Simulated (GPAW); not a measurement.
Sr2TaGaO6 (I4/m), treated twice.

The structure is tetragonal, space group I4/m (No. 87). The conventional cell has a = 5.575 Å, b = 5.575 Å, c = 7.895 Å, α = 90.00°, β = 90.00°, γ = 90.00°. Nearest to Sr lie 12 O at 2.70 to 2.89 Å. Nearest to Ta lie 6 O at 1.97 to 1.98 Å. Ga has 6 O at 1.97 to 1.98 Å nearest. O has 1 Ga at 1.97 Å and 1 Ta at 1.97 Å and 4 Sr at 2.79 Å nearest. Nearest to O lie 1 Ga at 1.98 Å and 1 Ta at 1.98 Å and 4 Sr at 2.70 to 2.89 Å. Farther neighbours and most contacts between anions are not listed.

```
Sr Ta Ga O
1.0
    -2.78769    2.78769    3.94745
     2.78770   -2.78769    3.94745
     2.78769    2.78769   -3.94745
Sr Ta Ga O
2 1 1 6
Direct
  0.75000 0.25000 0.50000
  0.25000 0.75000 0.50000
  0.50000 0.50000 0.00000
  0.00000 0.00000 0.00000
  0.24990 0.24990 0.00000
  0.75010 0.75010 0.00000
  0.23270 0.26710 0.49980
  0.26710 0.76730 0.03440
  0.76730 0.73290 0.50020
  0.73290 0.23270 0.96560
```

The cell and positions come from the Crystallography Open Database and are kept as given unless a step says otherwise. Spin-orbit coupling is left out unless a run names it.

The first (GPAW, G0W0 on LDA, PAW, 4×4×4 mesh, 199 bands, screening to 80 eV, Godby-Needs plasmon pole) moved the gap on the mesh from 3.94 eV to 5.97 eV.

**Question.** What gap does the second give (GPAW, G0W0 on LDA, PAW, 4×4×4 mesh, 199 bands, screening to 80 eV, multipole)?

5.90 eV, that is −0.07 eV from the first. These two treatments agree here; that need not hold for other pole counts or grids.

These stock PAW sets were not made for GW; the filled d or f shell of Ga and Ta lies in the frozen core, which bears on start and correction.

In the G0W0 run levels were corrected at 1 k point alone, so a gap called «on the mesh» is the least over those, and an edge elsewhere would be missed.

Wall times in the study that this comes from, which may hold more runs than are used here (GPAW, LDA, Sr2TaGaO6, 10 atoms, k-mesh 4×4×4, cutoff 600 eV), all on 4 MPI ranks of Intel Xeon 6975P-C (Granite Rapids), shared host:

| run | bands | screening cutoff | frequencies | wall time |
| --- | --- | --- | --- | --- |
| states at fixed density | 209 | – | – | 2 min |
| G0W0 | 199 | 80 eV | plasmon pole | 7.3 min |
| G0W0 | 199 | 80 eV | – | 8.9 min |

Each time is that of one step. Some steps read the files of earlier runs, which need not all be listed here.

[Paths, hosts, dates, memory and timing lines, banners, echoed tables and standing remarks are left out of the program output.]

[Logs are printed without paths, hosts, clocks, repeated set-up lines and the standing remarks that a program may print on its own settings, such as how far it seeks lower states.]

[Runs of the session that timed out or met a known fault of the program may be left out.]

[Hosts, paths, dates, database ids (printed as entryN), source tags and the programs' standing remarks are cut or masked in the printed files.]
